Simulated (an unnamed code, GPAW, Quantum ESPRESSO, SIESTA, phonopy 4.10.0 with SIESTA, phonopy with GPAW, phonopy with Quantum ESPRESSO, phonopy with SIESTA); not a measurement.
# NbB2 (P6/mmm): zone-centre modes from displaced atoms, part 2 of 2

Aim: the zone-centre modes of NbB2 (P6/mmm) from the forces on displaced atoms, in more than one program.

Quantum ESPRESSO 7.5; DFT LDA, scalar-relativistic, plane waves, JTH PAW pseudopotentials (first level; the others are named where they enter).

So far, highest optical zone-centre mode (no LO-TO term) (cm⁻¹): step 5 (force constants by phonopy, Quantum ESPRESSO LDA (own cell)) 817; step 8 (force constants by phonopy, GPAW LDA (own cell)) 819.

## 11. Displaced cells, SIESTA LDA DZP (own cell)

The input, forces.py:

```python
import os
import numpy as np
from ase.io import read, write
from ase.units import Rydberg
from ase.calculators.siesta import Siesta
from ase.calculators.siesta.parameters import Species
from glob import glob

def calculator(label):
    return Siesta(label='siesta', directory=label, command='mpirun -n 4 siesta < PREFIX.fdf > PREFIX.out', xc='PW92', basis_set='DZP',
                  energy_shift=0.005 * Rydberg, mesh_cutoff=800 * Rydberg, spin='non-polarized', pseudo_path=os.path.abspath('pseudo'), symlink_pseudos=True,
                  species=[Species(symbol=e, basis_set='DZP', pseudopotential=e + '.psml') for e in ['Nb', 'B']],
                  fdf_arguments={'kgrid.MonkhorstPack': ['15 0 0 0.0', '0 15 0 0.0', '0 0 12 0.0'], 'SCF.DM.Tolerance': 1e-6, 'MaxSCFIterations': 200, 'SCF.MustConverge': True,
                                 'ElectronicTemperature': '0.1 eV', 'SCF.Mixer.Weight': 0.2, 'SCF.Mixer.History': 8, 'Diag.ParallelOverK': True,
                                 'Grid.CellSampling': ['0.5 0.5 0.0', '0.5 0.0 0.5', '0.0 0.5 0.5']})

forces = []
for name in sorted(glob('POSCAR-*')):
    atoms = read(name, format='vasp')
    atoms.calc = calculator(name.replace('POSCAR', 'disp'))
    forces.append(atoms.get_forces())
    print(name, 'energy', round(atoms.get_potential_energy(), 6), 'eV  largest force', round(float(abs(forces[-1]).max()), 5), 'eV/A', flush=True)
np.save('forces.npy', np.array(forces))
```

The input, POSCAR:

```
Nb B 
 1.0000000000000000
     3.0889412788695987    0.0000000000000000    0.0000000000000000
    -1.5444706144347995    2.6751016327332220    0.0000000000000000
     0.0000000000000000    0.0000000000000000    3.2522296000000002
 Nb  B  
   1   2
Direct
  0.0000000000000000  0.0000000000000000  0.0000000000000000
  0.3333333333333333  0.6666666666666665  0.5000000000000000
  0.6666666666666666  0.3333333333333333  0.5000000000000000
```

The input, displace.py:

```python
import phonopy
from phonopy.interface.calculator import read_crystal_structure, write_supercells_with_displacements

cell, info = read_crystal_structure('POSCAR', interface_mode='vasp')
ph = phonopy.Phonopy(cell, supercell_matrix=[1, 1, 1], primitive_matrix='P')
ph.generate_displacements(distance=0.02)
write_supercells_with_displacements('vasp', ph.supercell, ph.supercells_with_displacements)
ph.save('phonopy_disp.yaml')
print(len(ph.supercells_with_displacements), 'displaced supercells of', len(ph.supercell), 'atoms')
```

Command:

```bash
python displace.py
python forces.py
```

Worked out from the results:

```yaml
net_force_left_over_by_displaced_cell: 1.20e-4, 9.00e-5 eV/Å
```

The largest force component is 0.24 eV/Å.

## 12. Force constants by phonopy, SIESTA LDA DZP (own cell)

The input, phonons.py:

```python
import numpy as np
import phonopy

ph = phonopy.load('phonopy_disp.yaml', produce_fc=False, is_nac=False)
f = np.load('forces.npy')
ph.forces = f - f.mean(axis=1, keepdims=True)
ph.produce_force_constants()
ph.symmetrize_force_constants()
ph.run_qpoints([[0, 0, 0]])
print('THz', np.round(ph.qpoints.frequencies[0], 3))
ph.set_irreps([0, 0, 0], degeneracy_tolerance=0.05)
ph.show_irreps()
```

Command:

```bash
python phonons.py
```

Worked out from the results:

* highest optical zone-centre mode (no LO-TO term): 834.4 cm⁻¹
* lowest optical zone-centre mode: 434.0 cm⁻¹

No LO-TO term; unit eigenvectors of the mass-weighted matrix. The modes at Γ (shares of kinetic energy by element, %):

```csv
mode,frequency (cm⁻¹),Nb %,B %
1,0.0,81,19
2,0.0,81,19
3,0.0,81,19
4,434.0,19,81
5,434.0,19,81
6,504.3,19,81
7,553.8,0,100
8,834.4,0,100
9,834.4,0,100
```

The highest optical mode goes from 817 cm⁻¹ in the first level to 834 cm⁻¹, in a cell 0.3 % larger.

## 13. The two compared: Quantum ESPRESSO LDA JTH PAW 40 (own cell) and SIESTA LDA DZP (own cell)

Modes are paired by rank here, not by symmetry.

Worked out from the results:

```yaml
root_mean_square_difference: 10.82 cm⁻¹
largest_difference: 17.29 cm⁻¹
```

Mode numbers are those of the first run; the acoustic modes at Γ are left out. Frequencies side by side, by row:

```csv
q (reciprocal lattice),mode,Quantum ESPRESSO LDA JTH PAW 40 (own cell) (cm⁻¹),SIESTA LDA DZP (own cell) (cm⁻¹)
0 0 0,4,433.3,434
0 0 0,5,433.3,434
0 0 0,6,496.5,504.3
0 0 0,7,560.4,553.8
0 0 0,8,817.1,834.4
0 0 0,9,817.1,834.4
```

The largest difference on the solved modes is 17.3 cm⁻¹, 2.1 % of the first level's highest frequency, between 817 and 834 cm⁻¹ as paired by rank.

## 14. All levels side by side

Results are set side by side.

Optical modes at the zone centre, no LO-TO term. Levels:

```csv
level,volume (Å³/atom),highest (cm⁻¹),median (cm⁻¹),lowest optical (cm⁻¹),imaginary modes
Quantum ESPRESSO LDA JTH PAW 40 (own cell),8.932,817.1,528.5,433.3,0
GPAW LDA 650 (own cell),8.89,818.8,529.9,433.4,0
SIESTA LDA DZP (own cell),8.958,834.4,529.1,434,0
```

The highest mode spans 817.1 to 834.4 cm⁻¹ over the rows.

## 15. What came out

| Item | Value |
| --- | --- |
| space group after relaxation | P6/mmm |
| highest and lowest optical mode, Quantum ESPRESSO LDA JTH PAW 40 (own cell) | 817 and 433 cm⁻¹ |
| highest and lowest optical mode, GPAW LDA 650 (own cell) | 819 and 433 cm⁻¹ |
| highest and lowest optical mode, SIESTA LDA DZP (own cell) | 834 and 434 cm⁻¹ |
| highest optical zone-centre mode (no LO-TO term) (first level) | 817.1 cm⁻¹ |

With Quantum ESPRESSO LDA the optical modes of NbB2 at the zone centre run from 433 to 817 cm⁻¹, so it is stable at Γ. Each in its own relaxed cell, GPAW LDA 650 misses Quantum ESPRESSO LDA JTH PAW 40 by 0.25 %, and SIESTA LDA DZP, the farthest, misses it by 1.3 % of its highest frequency (root mean square). GPAW LDA 650 (own cell) and SIESTA LDA DZP (own cell) stand 1.3 % apart by the same measure. The levels ran on unlike k meshes (15×15×12 and 15×15×14), which enters the differences in a metal. Where modes are paired by rank, a crossing of modes can hide larger changes than these shares show. No row of the table has an imaginary mode at the zone centre; other wavevectors were not solved. These are harmonic frequencies at zero temperature: anharmonic shifts and linewidths and thermal expansion are left out. In a metal the frequencies hang on the k mesh and the smearing, most of all near Kohn anomalies. The runs are without spin polarisation, although the cell has an odd electron count or an open d or f shell, so a magnetic state was not tested. The unnamed code's run uses PAW files made for PBE under another functional. The electrons are smeared by 0.1 eV in the forces, which acts like an electron temperature; in a metal or semimetal, modes can move by several per cent with it and with the k mesh.

[Host names and launcher messages were left out of these logs when they were recorded.]

[Logs are printed without paths, hosts, clocks, repeated set-up lines and the standing remarks that a program may print on its own settings, such as how far it seeks lower states.]

[Hosts, paths, dates, database ids (printed as entryN), source tags and the programs' standing remarks are cut or masked in the printed files.]
